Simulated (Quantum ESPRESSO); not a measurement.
```
! title: BP (F-43m): modes at Γ and the response to a field
! method: DFT PBE, scalar-relativistic, plane waves, GBRV ultrasoft pseudopotentials
! program: Quantum ESPRESSO 7.5
! settings of one run: cutoff 50 Ry, 12×12×12 k-mesh, fixed occupations, response threshold 1.00e-18, field response on, q point (0, 0, 0)
! notes: These are harmonic frequencies at zero temperature: anharmonic shifts and linewidths and thermal expansion are left out.
! space group after relaxation: F-43m
! volume per atom: 11.7 Å³
! gap on the k-mesh: 1.26 eV
! highest optical zone-centre mode (no LO-TO term): 800.1 cm⁻¹
! highest mode moved by the LO-TO term: 804.4 cm⁻¹
! mean high-frequency dielectric constant: 9.18
! largest Born charge in size (third of the trace): 0.494 e
! mean static dielectric constant: 9.28
! imaginary optical modes at the zone centre (no q mesh in this session): none
CELL_PARAMETERS angstrom
-2.27303 0.00000 2.27303
0.00000 2.27303 2.27303
-2.27303 2.27303 0.00000
ATOMIC_POSITIONS crystal
B 0.00000 0.00000 0.00000
P 0.25000 0.25000 0.25000
```

Measured cost of this study's runs, whether or not they are used above (PBE, BP, 2 atoms), on shared hosts:

| program | run | k-mesh | cutoff | hardware | runs | wall time |
| --- | --- | --- | --- | --- | --- | --- |
| Quantum ESPRESSO's pw.x | SCF | 6×6×6 | 50 Ry | 4 MPI ranks of Intel Xeon 6975P-C (Granite Rapids) | 1 | 2 s |
| Quantum ESPRESSO's pw.x | cell relaxation | 10×10×10 | 60 Ry | 4 MPI ranks of Intel Xeon 6975P-C (Granite Rapids) | 1 | 9.3 s |
| Quantum ESPRESSO's pw.x | SCF | 12×12×12 | 50 Ry | 4 MPI ranks of Intel Xeon 6975P-C (Granite Rapids) | 8 | 3.4 to 6.3 s each |
| Quantum ESPRESSO's ph.x | phonons by linear response | 12×12×12 | 50 Ry | 4 MPI ranks of Intel Xeon 6975P-C (Granite Rapids) | 7 | 29 to 59 s each |
| Quantum ESPRESSO's dynmat.x | zone-centre modes, IR and Raman | 12×12×12 | 50 Ry | 1 thread of Intel Xeon 6975P-C (Granite Rapids) | 3 | 0.65 to 0.68 s each |
| Quantum ESPRESSO's dynmat.x | zone-centre modes, IR and Raman (altered settings) | 12×12×12 | 50 Ry | 1 thread of Intel Xeon 6975P-C (Granite Rapids) | 1 | 0.67 s |

Each time is that of one step. Some steps read the files of earlier runs, which need not all be listed here.

[Host names and launcher messages were left out of these logs when they were recorded.]

[Logs are printed without paths, hosts, clocks, repeated set-up lines and the standing remarks that a program may print on its own settings, such as how far it seeks lower states.]

[Hosts, paths, dates, database ids (printed as entryN), source tags and the programs' standing remarks are cut or masked in the printed files.]
